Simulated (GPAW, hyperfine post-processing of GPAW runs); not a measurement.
# Reading the 7Li spectrum of LiVS2

Calculated values: DFT, revPBE+U, plane-wave PAW, GPAW setups, collinear spin, scalar-relativistic (GPAW), contact and point-dipole shifts scaled to 320 K with Θ = 0 K (a pure Curie law); spin-only moments, above the ordering temperature.

```cif
data_structure
_symmetry_space_group_name_H-M 'P 1'
_symmetry_Int_Tables_number 1
_cell_length_a 3.3803
_cell_length_b 6.7606
_cell_length_c 6.1381
_cell_angle_alpha 90.000
_cell_angle_beta 90.000
_cell_angle_gamma 120.000
_cell_volume 121.48
loop_
_atom_site_label
_atom_site_type_symbol
_atom_site_fract_x
_atom_site_fract_y
_atom_site_fract_z
_atom_site_occupancy
V1 V 0.00000 0.00000 0.00000 1
V2 V 0.00000 0.50000 0.00000 1
S3 S 0.66670 0.16670 0.76043 1
S4 S 0.66670 0.66670 0.76043 1
S5 S 0.33330 0.33330 0.23957 1
S6 S 0.33330 0.83330 0.23957 1
Li7 Li 0.00000 0.00000 0.50000 1
Li8 Li 0.00000 0.50000 0.50000 1
```

7Li MAS at 9.4 T (155.6 MHz), 40 kHz, 320 K; contact and dipolar shift alone, no orbital or quadrupolar part; lines under 1.5 % of the strongest are left out. Lines of the NMR spectrum (strongest = 100):

```csv
position (ppm),intensity
-990.3,2.9
-733.2,23
-476.0,100
-218.9,67
38.3,30
295.4,39
552.5,11
809.7,3.4
```

**Question.** Which lines are isotropic ones rather than spinning sidebands, and which Li atoms give them?

Sidebands are spaced by 257 ppm (the spinning rate over the resonance of 155.6 MHz). An isotropic line need not be the tallest: it is the area-weighted centre of its own family of sidebands, and the one that stays put when the rate is changed. Isotropic shifts: -219 ppm for atom 7 and the 1 atom equivalent to it (14 V through links of 76° (6) and 134° (12)), reduced anisotropy 835 ppm.

Cost of the run (GPAW, SCF, revPBE+U, spin-polarised, LiVS2, 8 atoms, k-mesh 6×6×3, cutoff 500 eV): 3.1 min of wall time on 4 MPI ranks of Arm Neoverse V1, shared host.

[Logs are printed without paths, hosts, clocks, repeated set-up lines and the standing remarks that a program may print on its own settings, such as how far it seeks lower states.]

[Hosts, paths, dates, database ids (printed as entryN), source tags and the programs' standing remarks are cut or masked in the printed files.]
